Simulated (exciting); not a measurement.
# Electron–core-hole interaction in the Ag L₃ spectrum of TaAgO3

How far do the exchange and direct terms reshape the Ag L₃ edge of TaAgO3?

Program: exciting sodium. Level of theory: X-ray absorption, core-level Bethe-Salpeter equation, exchange and statically screened direct term, Tamm-Dancoff, all-electron LAPW+lo LDA. Results are calculated unless marked as measured.

## Step 1: The structure

Symmetry: R-3c, No. 167, trigonal system. Conventional cell: a = 5.576 Å, b = 5.576 Å, c = 13.933 Å, α = 90.00°, β = 90.00°, γ = 120.00°. Nearest to Ta lie 6 O at 2.01 Å. Nearest to Ag lie 3 O at 2.47 Å. O has 2 Ta at 2.01 Å and 1 Ag at 2.47 Å nearest. Farther neighbours and most contacts between anions are not listed.

Structure file:

```cif
data_structure
_symmetry_space_group_name_H-M 'R-3c:H'
_symmetry_Int_Tables_number 167
_cell_length_a 5.5757
_cell_length_b 5.5757
_cell_length_c 13.9333
_cell_angle_alpha 90.000
_cell_angle_beta 90.000
_cell_angle_gamma 120.000
_cell_volume 375.13
loop_
_atom_site_label
_atom_site_type_symbol
_atom_site_symmetry_multiplicity
_atom_site_Wyckoff_symbol
_atom_site_fract_x
_atom_site_fract_y
_atom_site_fract_z
_atom_site_occupancy
Ta1 Ta 6 b 0.00000 0.00000 0.50000 1
Ag1 Ag 6 a 0.00000 0.00000 0.25000 1
O1 O 18 e 0.88986 0.22319 0.41667 1
```

Differences between curves are given as r.m.s. difference over r.m.s. height.

## Step 2: Ground state

The species files are the program's own, with muffin-tin radii set in the input.

Input file input.xml:

```
<input>
  <title>TaAgO3</title>
  <structure speciespath="." autormt="false" epslat="1.0e-5">
    <crystal>
      <basevect>5.2682318572 3.0416150810 8.7767291203</basevect>
      <basevect>-5.2682318572 3.0416150810 8.7767291203</basevect>
      <basevect>0.0000000000 -6.0832301618 8.7767291203</basevect>
    </crystal>
    <species speciesfile="Ta.xml" rmt="2.135">
      <atom coord="0.0000000000 0.0000000000 0.0000000000"/>
      <atom coord="0.5000000000 0.5000000000 0.5000000000"/>
    </species>
    <species speciesfile="Ag.xml" rmt="2.245">
      <atom coord="0.7500000000 0.7500000000 0.7500000000"/>
      <atom coord="0.2500000000 0.2500000000 0.2500000000"/>
    </species>
    <species speciesfile="O.xml" rmt="1.548">
      <atom coord="0.8065260000 0.2500000000 0.6934740000"/>
      <atom coord="0.2500000000 0.6934740000 0.8065260000"/>
      <atom coord="0.6934740000 0.8065260000 0.2500000000"/>
      <atom coord="0.7500000000 0.3065260000 0.1934740000"/>
      <atom coord="0.1934740000 0.7500000000 0.3065260000"/>
      <atom coord="0.3065260000 0.1934740000 0.7500000000"/>
    </species>
  </structure>
  <groundstate do="fromscratch" xctype="LDA_PW" ngridk="3 3 3" rgkmax="6.5" gmaxvr="14" nempty="8" swidth="0.001" maxscl="100" epsengy="1e-5"/>
</input>
```

On the command line:

```
$ OMP_NUM_THREADS=1 mpirun -n 2 exciting
```

Numbers of over 12 decimals in the logs are rounded to 6 here.

What it wrote:

```text
EXCITING SODIUM started
********************************************************************************
* Ground-state run starting from atomic densities                              *
********************************************************************************
+ Starting initialization                                                      +
[... lattice and species ...]
 Spin treatment                             :    spin-unpolarised
 Number of Bravais lattice symmetries       :      12
[...]
+ Self-consistent loop stopped                                                 +
 STATE.OUT is written
********************************************************************************
* Groundstate module stopped                                                   *
********************************************************************************
 Total time spent (seconds)                 :       191.40
- CAUTION! Warnings have been written in file WARNING.OUT !                    -
| EXCITING SODIUM stopped                                                      =
[key lines of the parts left out:]
Total energy                               :    -42307.86551944
Fermi energy                               :         0.25142118
```

Run time: 3.2 min. Hardware: 2 MPI ranks of Arm Neoverse V1, shared host.

The warnings file holds hints only, no warning.

The mesh shows a gap of 1.94 eV. Core levels (Dirac, from the valence top):

```csv
atom,level,energy (eV)
Ag,2s1/2,-3716.6
Ag,2p1/2,-3455.5
Ag,2p3/2,-3280.4
Ag,3s1/2,-675.8
Ag,3p1/2,-571.8
Ag,3p3/2,-540.9
Ag,3d3/2,-356.0
Ag,3d5/2,-349.8
```

## Step 3: A richer basis for the empty states

Each species file gets more local orbitals, built from u and its energy derivative at 0.15 Ha and u at 0.9 Ha.

input.xml is that of step 2.

Input file SPECIES.xml, added lines:

```
<lo l="L">  <!-- L = 0, 1, 2, and 3 from Cs on -->
  <wf matchingOrder="0" trialEnergy="0.1500" searchE="false"/>
  <wf matchingOrder="1" trialEnergy="0.1500" searchE="false"/>
  <wf matchingOrder="0" trialEnergy="0.9000" searchE="false"/>
</lo>
```

On the command line:

```
$ OMP_NUM_THREADS=1 mpirun -n 2 exciting
```

What it wrote:

```text
EXCITING SODIUM started
********************************************************************************
* Ground-state run starting from atomic densities                              *
********************************************************************************
+ Starting initialization                                                      +
[... lattice and species ...]
 Spin treatment                             :    spin-unpolarised
 Number of Bravais lattice symmetries       :      12
[...]
+ Self-consistent loop stopped                                                 +
 STATE.OUT is written
********************************************************************************
* Groundstate module stopped                                                   *
********************************************************************************
 Total time spent (seconds)                 :       235.05
- CAUTION! Warnings have been written in file WARNING.OUT !                    -
| EXCITING SODIUM stopped                                                      =
[key lines of the parts left out:]
Total energy                               :    -42307.86889807
Fermi energy                               :         0.25191466
```

The job ended after 4 min (2 MPI ranks).

Against the first ground state the total energy moves by -9 meV an atom and the gap by 0.00 eV.

## Step 4: Screening, kernels and BSE for Ag atom 3

The absorber has 3 O at 2.47 Å, 6 O at 2.84 Å and 3 O at 3.10 Å (distorted cuboctahedral, site symmetry 32).

input.xml, as its differences from that of step 3:

```diff
@@ -25,3 +25,19 @@
   </structure>
-  <groundstate do="fromscratch" xctype="LDA_PW" ngridk="3 3 3" rgkmax="6.5" gmaxvr="14" nempty="8" swidth="0.001" maxscl="100" epsengy="1e-5"/>
+  <groundstate do="skip" xctype="LDA_PW" ngridk="3 3 3" rgkmax="6.5" gmaxvr="14" nempty="8" swidth="0.001" maxscl="100" epsengy="1e-5"/>
+  <xs xstype="BSE" ngridk="2 2 2" ngridq="2 2 2" vkloff="0.097 0.273 0.493" rgkmax="6.5" nempty="56" gqmax="3" lmaxapwwf="5" lmaxemat="3" broad="0.04410" tevout="true">
+    <energywindow intv="120.183 121.800" points="439"/>
+    <screening screentype="full" nempty="86"/>
+    <BSE xas="true" xasspecies="2" xasatom="1" xasedge="L3" bsetype="singlet" nstlxas="1 52"/>
+    <qpointset>
+      <qpoint>0 0 0</qpoint>
+    </qpointset>
+    <plan>
+      <doonly task="xsgeneigvec"/>
+      <doonly task="writepmatxs"/>
+      <doonly task="scrgeneigvec"/>
+      <doonly task="scrwritepmat"/>
+      <doonly task="screen"/>
+      <doonly task="scrcoulint"/>
+    </plan>
+  </xs>
 </input>
```

Input file input.xml for the exchange start (cutoff and plan only):

```
  gqmax="2"
  <plan>
    <doonly task="exccoulint"/>
  </plan>
```

Input file input.xml for the last start (plan only):

```
  <plan>
    <doonly task="bse"/>
  </plan>
```

On the command line:

```
$ OMP_NUM_THREADS=1 mpirun -n 2 exciting
$ OMP_NUM_THREADS=1 mpirun -n 2 exciting
$ OMP_NUM_THREADS=2 exciting
```

What it wrote:

```text
| EXCITING SODIUM started for task xsgeneigvec ( 301)                          =
One-shot GS runs for BSE calculations
One-shot GS runs for k+qmt/2 grids
Info(xsgeneigvec): Generating eigenvectors for Q-point      1
Info(xsgeneigvec): Generation of eigenvectors finished
| EXCITING SODIUM started for task writepmatxs ( 320)                          =
Info(writepmatxs): Momentum matrix elements finished
| EXCITING SODIUM started for task scrgeneigvec ( 401)                         =
One-shot GS runs for BSE calculations
One-shot GS runs for k+qmt/2 grids
[...]
Info(setup_bse_block): Setting up RR part of hamiltonian
Info(setup_bse_block): Singlet spin state
Info(bse): Diagonalizing RR Hamiltonian (TDA)
Info(bse): Invoking Lapack routine ZHEEVR
      1664 eigen solutions found in the interval:
         i1=       1 i2=    1664
Info(bse): Writing excition energies and oscillator strengths to text file.
Info(makespectrum_dist): Making spectrum using formula for coupling with time reversed AR basis.
Info(makespectrum_dist): Using formalism for vanishing momentum transfer.
Info(writederived): Writing quantities derived from the macroscopic dielectric function.
Info(bselauncher): Spectrum finished for iqmt=  1
Info(bselauncher): All done for BSE type singlet
```

It took 13 min on 2 MPI ranks.

Wall time by task: xsgeneigvec 24 s, writepmatxs 12 s, scrgeneigvec 21 s, scrwritepmat 10 s, screen 2.8 min, scrcoulint 2 min, exccoulint 6.4 min, bse 7.3 s.

The Ag L₃ spectrum of Ag atom 3 (energy from the Kohn–Sham onset, core level to the lowest empty state found on the meshes used, 3282.35 eV; the ground-state mesh sets it, and the shifted mesh has its lowest transition 0.19 eV above it; Im ε scaled to the maximum of the singlet run; cut below the end of the band set):

```csv
E (eV),isotropic,ε ⊥ c,ε ∥ c
-5.5,0.03,0.02,0.03
-5.0,0.03,0.03,0.03
-4.5,0.03,0.03,0.03
-4.0,0.04,0.03,0.04
-3.5,0.04,0.04,0.05
-3.0,0.05,0.04,0.05
-2.5,0.06,0.05,0.07
-2.0,0.07,0.07,0.09
-1.5,0.10,0.09,0.11
-1.0,0.13,0.11,0.16
-0.5,0.18,0.15,0.22
0.0,0.22,0.20,0.27
0.5,0.25,0.23,0.29
1.0,0.26,0.25,0.28
1.5,0.25,0.25,0.27
2.0,0.24,0.23,0.25
2.5,0.22,0.21,0.22
3.0,0.19,0.19,0.19
3.5,0.18,0.18,0.17
4.0,0.18,0.19,0.17
4.5,0.20,0.21,0.17
5.0,0.23,0.24,0.19
5.5,0.25,0.27,0.21
6.0,0.28,0.30,0.24
6.5,0.30,0.32,0.27
7.0,0.33,0.34,0.31
7.5,0.35,0.35,0.34
8.0,0.37,0.37,0.38
8.5,0.40,0.38,0.43
9.0,0.44,0.42,0.49
9.5,0.53,0.49,0.61
10.0,0.68,0.62,0.80
10.5,0.86,0.78,1.01
11.0,0.97,0.90,1.12
11.5,1.00,0.94,1.12
12.0,0.97,0.93,1.06
12.5,0.91,0.89,0.95
13.0,0.83,0.82,0.84
13.5,0.76,0.76,0.77
14.0,0.74,0.74,0.75
14.5,0.77,0.76,0.78
15.0,0.80,0.80,0.82
15.5,0.82,0.81,0.82
16.0,0.79,0.80,0.78
16.5,0.75,0.77,0.71
17.0,0.71,0.75,0.64
17.5,0.68,0.73,0.59
18.0,0.65,0.70,0.55
18.5,0.62,0.67,0.53
19.0,0.60,0.64,0.52
19.5,0.58,0.61,0.53
20.0,0.57,0.59,0.54
20.5,0.55,0.56,0.54
21.0,0.52,0.53,0.52
21.5,0.50,0.51,0.49
22.0,0.49,0.50,0.47
22.5,0.48,0.49,0.46
```

Maxima (height): 1.0 eV (0.26), 11.5 eV (1.00) and 15.5 eV (0.82).

The Hamiltonian has 1664 rows. The lowest groups of eigenvalues and the brightest ones, on the scale above (the program counts from the shifted mesh's onset, 0.19 eV higher). Core spinors bring spin-forbidden partners, so dark means forbidden by spin or by symmetry, and the shifted mesh splits states that symmetry would keep together:

```csv
energy (eV),states within 10 meV,relative strength
-0.304,4,0.066
-0.226,4,0.10
-0.052,4,0.43
0.170,4,0.014
0.232,4,0.11
0.264,4,0.047
10.485,4,1.00
10.778,4,0.88
10.847,4,0.60
10.873,4,0.46
10.924,4,0.51
11.849,4,0.47
15.576,4,0.52
```

## Step 5: Independent particles

input.xml, as its differences from that of step 4:

```diff
@@ -29,3 +29,3 @@
     <screening screentype="full" nempty="86"/>
-    <BSE xas="true" xasspecies="2" xasatom="1" xasedge="L3" bsetype="singlet" nstlxas="1 52"/>
+    <BSE xas="true" xasspecies="2" xasatom="1" xasedge="L3" bsetype="IP" nstlxas="1 52"/>
     <qpointset>
@@ -34,8 +34,3 @@
     <plan>
-      <doonly task="xsgeneigvec"/>
-      <doonly task="writepmatxs"/>
-      <doonly task="scrgeneigvec"/>
-      <doonly task="scrwritepmat"/>
-      <doonly task="screen"/>
-      <doonly task="scrcoulint"/>
+      <doonly task="bse"/>
     </plan>
```

On the command line:

```
$ OMP_NUM_THREADS=2 exciting
```

What it wrote:

```text
| EXCITING SODIUM started for task bse ( 445)                                  =
Info(bselauncher): Init time:    2.358010
Info(bselauncher): Setting up and diagonalizing BSE Hamiltonian.
Info(bselauncher): Using momentum transfer vectors from list :   1 to  1
Info(bselauncher): Distributing qmt-points over   1 processes.
Info(bselauncher): BSE type: IP
Info(bselauncher): Momentum transfer list index: iqmt=  1
Info(bselauncher): Momentum transfer: vqmtl=   0.000   0.000   0.000
Info(bse): Inspecting occupations...
Info(setranges_modxs): Number of non-reduced k-points:        8
[...]
highest unoccupied state: 116
  Opening gap with a scissor of:      0.000/H      0.000/eV
Info(select_transitions): Number of participating transitions:    1664
Info(bse): Selecting transitions...
Info(bse):bsegap (eV):  3282.541026
Info(bse): IP requested, nothing much to do
Info(bse): Writing excition energies and oscillator strengths to text file.
Info(makespectrum_dist): Making spectrum using formula for coupling with time reversed AR basis.
Info(makespectrum_dist): Using formalism for vanishing momentum transfer.
Info(writederived): Writing quantities derived from the macroscopic dielectric function.
Info(bselauncher): Spectrum finished for iqmt=  1
Info(bselauncher): All done for BSE type IP
```

Run time: 3 s. Hardware: 2 threads.

Maxima (height): 2.6 eV (0.22), 13.2 eV (0.79) and 16.8 eV (0.84). Against the singlet run the r.m.s. difference is 31 %. Moving the earlier curve by +2.0 eV leaves 15 %. The highest maximum lies at 16.8 eV (0.84), against 11.5 eV (1.00).

## Step 6: Exchange alone

input.xml, as its differences from that of step 5:

```diff
@@ -29,3 +29,3 @@
     <screening screentype="full" nempty="86"/>
-    <BSE xas="true" xasspecies="2" xasatom="1" xasedge="L3" bsetype="IP" nstlxas="1 52"/>
+    <BSE xas="true" xasspecies="2" xasatom="1" xasedge="L3" bsetype="RPA" nstlxas="1 52"/>
     <qpointset>
```

On the command line:

```
$ OMP_NUM_THREADS=2 exciting
```

What it wrote:

```text
| EXCITING SODIUM started for task bse ( 445)                                  =
Info(bselauncher): Init time:    2.308449
Info(bselauncher): Setting up and diagonalizing BSE Hamiltonian.
Info(bselauncher): Using momentum transfer vectors from list :   1 to  1
Info(bselauncher): Distributing qmt-points over   1 processes.
Info(bselauncher): BSE type: RPA
Info(bselauncher): Momentum transfer list index: iqmt=  1
Info(bselauncher): Momentum transfer: vqmtl=   0.000   0.000   0.000
Info(bse): Inspecting occupations...
Info(setranges_modxs): Number of non-reduced k-points:        8
[...]
Info(setup_bse_block): Setting up RR part of hamiltonian
Info(setup_bse_block): Using RPA approximation
Info(bse): Diagonalizing RR Hamiltonian (TDA)
Info(bse): Invoking Lapack routine ZHEEVR
      1664 eigen solutions found in the interval:
         i1=       1 i2=    1664
Info(bse): Writing excition energies and oscillator strengths to text file.
Info(makespectrum_dist): Making spectrum using formula for coupling with time reversed AR basis.
Info(makespectrum_dist): Using formalism for vanishing momentum transfer.
Info(writederived): Writing quantities derived from the macroscopic dielectric function.
Info(bselauncher): Spectrum finished for iqmt=  1
Info(bselauncher): All done for BSE type RPA
```

Elapsed: 7.5 s, on 2 threads.

Maxima (height): 2.6 eV (0.22), 13.2 eV (0.79) and 16.8 eV (0.84). The spectrum is that of the independent-particle run within 1 %.

## Step 7: Direct term alone

input.xml, as its differences from that of step 6:

```diff
@@ -29,3 +29,3 @@
     <screening screentype="full" nempty="86"/>
-    <BSE xas="true" xasspecies="2" xasatom="1" xasedge="L3" bsetype="RPA" nstlxas="1 52"/>
+    <BSE xas="true" xasspecies="2" xasatom="1" xasedge="L3" bsetype="triplet" nstlxas="1 52"/>
     <qpointset>
```

On the command line:

```
$ OMP_NUM_THREADS=2 exciting
```

What it wrote:

```text
| EXCITING SODIUM started for task bse ( 445)                                  =
Info(bselauncher): Init time:    2.319511
Info(bselauncher): Setting up and diagonalizing BSE Hamiltonian.
Info(bselauncher): Using momentum transfer vectors from list :   1 to  1
Info(bselauncher): Distributing qmt-points over   1 processes.
Info(bselauncher): BSE type: triplet
Info(bselauncher): Momentum transfer list index: iqmt=  1
Info(bselauncher): Momentum transfer: vqmtl=   0.000   0.000   0.000
Info(bse): Inspecting occupations...
[...]
Info(setup_bse_block): Setting up RR part of hamiltonian
Info(setup_bse_block): Triplet spin state
Info(bse): Diagonalizing RR Hamiltonian (TDA)
Info(bse): Invoking Lapack routine ZHEEVR
      1664 eigen solutions found in the interval:
         i1=       1 i2=    1664
Info(bse): Writing excition energies and oscillator strengths to text file.
Info(makespectrum_dist): Making spectrum using formula for coupling with time reversed AR basis.
Info(makespectrum_dist): Using formalism for vanishing momentum transfer.
Info(writederived): Writing quantities derived from the macroscopic dielectric function.
Info(bselauncher): Spectrum finished for iqmt=  1
Info(bselauncher): All done for BSE type triplet
```

Elapsed: 9 s, on 2 threads.

Maxima (height): 1.0 eV (0.26), 11.5 eV (1.00) and 15.5 eV (0.82). The spectrum is that of the singlet run within 1 %.

## Step 8: Local-field cutoff

Changed against the first singlet run: cutoff of the screened term (bohr⁻¹) from 3 to 1.5 and cutoff of the exchange term (bohr⁻¹) from 2 to 1.5.

input.xml, as its differences from that of step 7:

```diff
@@ -26,6 +26,6 @@
   <groundstate do="skip" xctype="LDA_PW" ngridk="3 3 3" rgkmax="6.5" gmaxvr="14" nempty="8" swidth="0.001" maxscl="100" epsengy="1e-5"/>
-  <xs xstype="BSE" ngridk="2 2 2" ngridq="2 2 2" vkloff="0.097 0.273 0.493" rgkmax="6.5" nempty="56" gqmax="3" lmaxapwwf="5" lmaxemat="3" broad="0.04410" tevout="true">
+  <xs xstype="BSE" ngridk="2 2 2" ngridq="2 2 2" vkloff="0.097 0.273 0.493" rgkmax="6.5" nempty="56" gqmax="1.5" lmaxapwwf="5" lmaxemat="3" broad="0.04410" tevout="true">
     <energywindow intv="120.183 121.800" points="439"/>
     <screening screentype="full" nempty="86"/>
-    <BSE xas="true" xasspecies="2" xasatom="1" xasedge="L3" bsetype="triplet" nstlxas="1 52"/>
+    <BSE xas="true" xasspecies="2" xasatom="1" xasedge="L3" bsetype="singlet" nstlxas="1 52"/>
     <qpointset>
@@ -34,3 +34,6 @@
     <plan>
-      <doonly task="bse"/>
+      <doonly task="xsgeneigvec"/>
+      <doonly task="screen"/>
+      <doonly task="scrcoulint"/>
+      <doonly task="exccoulint"/>
     </plan>
```

Input file input.xml for the last start (plan only):

```
  <plan>
    <doonly task="bse"/>
  </plan>
```

On the command line:

```
$ OMP_NUM_THREADS=1 mpirun -n 2 exciting
$ OMP_NUM_THREADS=2 exciting
```

What it wrote:

```text
| EXCITING SODIUM started for task xsgeneigvec ( 301)                          =
One-shot GS runs for BSE calculations
One-shot GS runs for k+qmt/2 grids
Info(xsgeneigvec): Generating eigenvectors for Q-point      1
Info(xsgeneigvec): Generation of eigenvectors finished
| EXCITING SODIUM started for task screen ( 430)                               =
Info(screenlauncher): Calculating screening for unshifted q-grid.
Info(screenlauncher): Number of q points:       4
Info(screenlauncher): lowest (partially)  unoccupied state:     65
[...]
Info(setup_bse_block): Setting up RR part of hamiltonian
Info(setup_bse_block): Singlet spin state
Info(bse): Diagonalizing RR Hamiltonian (TDA)
Info(bse): Invoking Lapack routine ZHEEVR
      1664 eigen solutions found in the interval:
         i1=       1 i2=    1664
Info(bse): Writing excition energies and oscillator strengths to text file.
Info(makespectrum_dist): Making spectrum using formula for coupling with time reversed AR basis.
Info(makespectrum_dist): Using formalism for vanishing momentum transfer.
Info(writederived): Writing quantities derived from the macroscopic dielectric function.
Info(bselauncher): Spectrum finished for iqmt=  1
Info(bselauncher): All done for BSE type singlet
```

The job ended after 6.6 min (2 MPI ranks).

These settings are cheaper. Against the singlet run the r.m.s. difference is 6 %. The highest maximum lies at 11.8 eV (1.00), against 11.5 eV (1.00). The first bright state moves from -0.30 to -0.54 eV. The kernels miss the short-range part of the Coulomb interaction, its components above their cutoff.

```csv
E (eV),first run,this run
-5.0,0.03,0.03
-4.0,0.04,0.04
-3.0,0.05,0.05
-2.0,0.07,0.09
-1.0,0.13,0.17
0.0,0.22,0.22
1.0,0.26,0.22
2.0,0.24,0.21
3.0,0.19,0.18
4.0,0.18,0.17
5.0,0.23,0.21
6.0,0.28,0.25
7.0,0.33,0.29
8.0,0.37,0.33
9.0,0.44,0.40
10.0,0.68,0.61
11.0,0.97,0.93
12.0,0.97,0.99
13.0,0.83,0.86
14.0,0.74,0.76
15.0,0.80,0.83
16.0,0.79,0.83
17.0,0.71,0.74
18.0,0.65,0.68
19.0,0.60,0.62
20.0,0.57,0.59
21.0,0.52,0.55
22.0,0.49,0.51
```

(Part 1 of 2 ends here.)

[Banner, clock and machine lines of the logs are left out without a mark of their own.]

[Logs are printed without paths, hosts, clocks, repeated set-up lines and the standing remarks that a program may print on its own settings, such as how far it seeks lower states.]

[Hosts, paths, dates, database ids (printed as entryN), source tags and the programs' standing remarks are cut or masked in the printed files.]
